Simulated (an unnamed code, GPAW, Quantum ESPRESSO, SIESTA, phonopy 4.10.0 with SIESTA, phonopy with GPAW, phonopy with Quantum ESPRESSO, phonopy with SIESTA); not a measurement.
# SiO2 (P4_2/mnm): zone-centre modes from displaced atoms, part 4 of 4

Is this structure of SiO2 (P4_2/mnm) stable at the zone centre, and do the programs agree?

unnamed code; DFT LDA, scalar-relativistic, plane waves, PAW (first level; the others are named where they enter).

So far, highest optical zone-centre mode (no LO-TO term) (cm⁻¹): step 6 (reference phonons by linear response, LDA) 946; step 9 (force constants by phonopy, Quantum ESPRESSO LDA (own cell)) 947; step 13 (from forces to phonons, GPAW LDA) 944.

## 17. Force constants by phonopy, SIESTA LDA SZP

Level of this step: DFT LDA, numerical atomic orbitals (SZP), PseudoDojo norm-conserving pseudopotentials converted to PSML (phonopy 4.10.0 with SIESTA).

The input, phonons.py:

```python
import numpy as np
import phonopy

ph = phonopy.load('phonopy_disp.yaml', produce_fc=False, is_nac=False)
f = np.load('forces.npy')
ph.forces = f - f.mean(axis=1, keepdims=True)
ph.produce_force_constants()
ph.symmetrize_force_constants()
ph.run_qpoints([[0, 0, 0]])
print('THz', np.round(ph.qpoints.frequencies[0], 3))
ph.set_irreps([0, 0, 0], degeneracy_tolerance=0.05)
ph.show_irreps()
```

Launch:

```sh
$ python phonons.py
```

Log:

```text
THz [-0.     0.     0.     5.326 11.55  13.835 13.835 16.894 18.895 18.895
 19.825 19.825 22.085 24.494 25.023 26.686 26.686 29.487]

-------------------------------
  Irreducible representations
-------------------------------
q-point: [0. 0. 0.]
Point group: 4/mmm
Point group at q-point: 4/mmm

Original rotation matrices:

     1         2         3         4         5         6
 --------  --------  --------  --------  --------  --------
  1  0  0  -1  0  0   0 -1  0   0  1  0  -1  0  0   1  0  0
  0  1  0   0 -1  0   1  0  0  -1  0  0   0 -1  0   0  1  0
  0  0  1   0  0 -1   0  0  1   0  0 -1   0  0  1   0  0 -1

     7         8         9        10        11        12
 --------  --------  --------  --------  --------  --------
[...]
13        14        15        16
 --------  --------  --------  --------
 -1  0  0   1  0  0   0  1  0   0 -1  0
  0  1  0   0 -1  0   1  0  0  -1  0  0
  0  0 -1   0  0  1   0  0 -1   0  0  1

Transformation matrix:

 1.000  0.000  0.000
 0.000  1.000  0.000
 0.000  0.000  1.000

Rotation matrices after transformation matrix:

[...]
-1  0  0   1  0  0   0  1  0   0 -1  0
  0  1  0   0 -1  0   1  0  0  -1  0  0
  0  0 -1   0  0  1   0  0 -1   0  0  1

Character table:

  1 (  -0.000): Not found. Try adjusting tolerance value in IRREPS.
    ( 3,   0.0) ( 3, 180.0) ( 1,   0.0) ( 1, 180.0) ( 1, 180.0) ( 1,   0.0)
    ( 1,   0.0) ( 1, 180.0) ( 1, 180.0) ( 1,   0.0) ( 1, 180.0) ( 1,   0.0)
    ( 1, 180.0) ( 1,   0.0) ( 1, 180.0) ( 1,   0.0)

  4 (   5.326): B1g
    ( 1,   0.0) ( 1,   0.0) ( 1, 180.0) ( 1, 180.0) ( 1,   0.0) ( 1,   0.0)
[...]
( 1,   0.0) ( 1,   0.0) ( 1, 180.0) ( 1, 180.0)

  5 (  11.550): B1u
[...]
( 1,   0.0) ( 1, 180.0) ( 1, 180.0) ( 1,   0.0)

  6 (  13.835): Eu
[...]
8 (  16.894): A2g
[...]
9 (  18.895): Eg
[...]
11 (  19.825): Eu
[...]
13 (  22.085): A2u
[...]
14 (  24.494): A1g
[...]
15 (  25.023): B1u
[...]
16 (  26.686): Eu
[...]
( 0,   0.0) ( 0,   0.0) ( 0,   0.0) ( 0,   0.0)

 18 (  29.487): B2g
    ( 1,   0.0) ( 1,   0.0) ( 1, 180.0) ( 1, 180.0) ( 1,   0.0) ( 1,   0.0)
    ( 1, 180.0) ( 1, 180.0) ( 1, 180.0) ( 1, 180.0) ( 1,   0.0) ( 1,   0.0)
    ( 1, 180.0) ( 1, 180.0) ( 1,   0.0) ( 1,   0.0)
```

Numbers from this step:

* highest optical zone-centre mode (no LO-TO term): 983.6 cm⁻¹
* lowest optical zone-centre mode: 177.7 cm⁻¹

No LO-TO term; unit eigenvectors of the mass-weighted matrix. Modes at Γ, with each element's share of the kinetic energy:

| mode | frequency (cm⁻¹) | Si % | O % |
| --- | --- | --- | --- |
| 1 | 0.0 | 47 | 53 |
| 2 | 0.0 | 47 | 53 |
| 3 | 0.0 | 47 | 53 |
| 4 | 177.7 | 0 | 100 |
| 5 | 385.3 | 74 | 26 |
| 6 | 461.5 | 32 | 68 |
| 7 | 461.5 | 32 | 68 |
| 8 | 563.5 | 0 | 100 |
| 9 | 630.3 | 0 | 100 |
| 10 | 630.3 | 0 | 100 |
| 11 | 661.3 | 78 | 22 |
| 12 | 661.3 | 78 | 22 |
| 13 | 736.7 | 53 | 47 |
| 14 | 817.0 | 0 | 100 |
| 15 | 834.7 | 26 | 74 |
| 16 | 890.2 | 42 | 58 |
| 17 | 890.2 | 42 | 58 |
| 18 | 983.6 | 0 | 100 |

The highest optical mode goes from 946 cm⁻¹ in the first level to 984 cm⁻¹ in the same cell.

## 18. Side by side: unnamed-code LDA and SIESTA LDA SZP

Modes are paired by rank here, not by symmetry.

Worked out from the results:

| Property | Result |
| --- | --- |
| root-mean-square difference | 54.56 cm⁻¹ |
| largest difference | 79.67 cm⁻¹ |

The 12 of 15 modes that differ most. Frequencies side by side:

| q (reciprocal lattice) | mode | unnamed-code LDA (cm⁻¹) | SIESTA LDA SZP (cm⁻¹) |
| --- | --- | --- | --- |
| 0 0 0 | 4 | 218.2 | 177.7 |
| 0 0 0 | 8 | 583.2 | 563.5 |
| 0 0 0 | 9 | 583.2 | 630.3 |
| 0 0 0 | 10 | 585.3 | 630.3 |
| 0 0 0 | 11 | 585.3 | 661.3 |
| 0 0 0 | 12 | 588.6 | 661.3 |
| 0 0 0 | 13 | 657 | 736.7 |
| 0 0 0 | 14 | 752.8 | 817 |
| 0 0 0 | 15 | 756.8 | 834.7 |
| 0 0 0 | 16 | 821.9 | 890.1 |
| 0 0 0 | 17 | 821.9 | 890.1 |
| 0 0 0 | 18 | 945.9 | 983.6 |

The largest difference on the solved modes is 79.7 cm⁻¹, 8.4 % of the first level's highest frequency, between 657 and 737 cm⁻¹ as paired by rank.

## 19. The ladder

Results are set side by side.

Optical modes at the zone centre, no LO-TO term. Levels:

| level | volume (Å³/atom) | highest (cm⁻¹) | median (cm⁻¹) | lowest optical (cm⁻¹) | imaginary modes | CPU time (s) |
| --- | --- | --- | --- | --- | --- | --- |
| unnamed-code LDA | 7.657 | 945.9 | 585.3 | 218.2 | 0 | 97.3 |
| Quantum ESPRESSO LDA GBRV ultrasoft 45 (own cell) | 7.673 | 946.9 | 584.9 | 217.5 | 0 | – |
| GPAW LDA 400 | 7.657 | 943.7 | 595.4 | 149.6 | 0 | – |
| SIESTA LDA SZP | 7.657 | 983.6 | 661.3 | 177.7 | 0 | – |

The highest mode spans 943.7 to 983.6 cm⁻¹ over the rows.

## 20. Summary of results

| Item | Value |
| --- | --- |
| space group after relaxation | P4_2/mnm |
| volume per atom | 7.66 Å³ |
| gap on the k-mesh | 5.81 eV |
| highest and lowest optical mode, unnamed-code LDA | 946 and 218 cm⁻¹ |
| highest and lowest optical mode, Quantum ESPRESSO LDA GBRV ultrasoft 45 (own cell) | 947 and 218 cm⁻¹ |
| highest and lowest optical mode, GPAW LDA 400 | 944 and 150 cm⁻¹ |
| highest and lowest optical mode, SIESTA LDA SZP | 984 and 178 cm⁻¹ |
| highest optical zone-centre mode (no LO-TO term) (first level) | 945.9 cm⁻¹ |

With unnamed-code LDA the optical modes of SiO2 at the zone centre run from 218 to 946 cm⁻¹, so it is stable at Γ. Without the LO-TO term the highest polar mode is the transverse one. In the first level's cell, GPAW LDA 400 misses unnamed-code LDA by 3.3 %, and SIESTA LDA SZP, the farthest, misses it by 5.8 % of its highest frequency (root mean square). Each in its own relaxed cell, Quantum ESPRESSO LDA GBRV ultrasoft 45 misses unnamed-code LDA by 0.067 % of its highest frequency (root mean square). Of the further levels Quantum ESPRESSO LDA GBRV ultrasoft 45 (own cell) and GPAW LDA 400 stand closest, 3.3 % apart by the same measure. Where modes are paired by rank, a crossing of modes can hide larger changes than these shares show. No row of the table has an imaginary mode at the zone centre; other wavevectors were not solved. No LO-TO term was added to the displaced-cell results, so polar modes near Γ lack their splitting. These are harmonic frequencies at zero temperature: anharmonic shifts and linewidths and thermal expansion are left out. The structure comes from a database and need not be the phase that is stable at ambient conditions.

Wall times in the study that this comes from, which may hold more runs than are used here (LDA, SiO2, 6 atoms), on shared hosts:

| program | run | k-mesh | cutoff | basis | supercell | hardware | runs | wall time |
| --- | --- | --- | --- | --- | --- | --- | --- | --- |
| unnamed code | SCF | 4×4×6 | 420 eV | – | – | 4 threads of Intel Xeon Platinum 8375C at 2.90GHz (Ice Lake) | 1 | 1.9 s |
| unnamed code | cell relaxation | 6×6×8 | 420 eV | – | – | 4 threads of Intel Xeon Platinum 8375C at 2.90GHz (Ice Lake) | 3 | 1.5 to 5.5 s each |
| unnamed code | DFPT phonons | 6×6×8 | 420 eV | – | – | 4 threads of Intel Xeon Platinum 8375C at 2.90GHz (Ice Lake) | 1 | 27 s |

[Host names and launcher messages were left out of these logs when they were recorded.]

[Logs are printed without paths, hosts, clocks, repeated set-up lines and the standing remarks that a program may print on its own settings, such as how far it seeks lower states.]

[Hosts, paths, dates, database ids (printed as entryN), source tags and the programs' standing remarks are cut or masked in the printed files.]

[This study's Quantum ESPRESSO runs used version 7.5.]
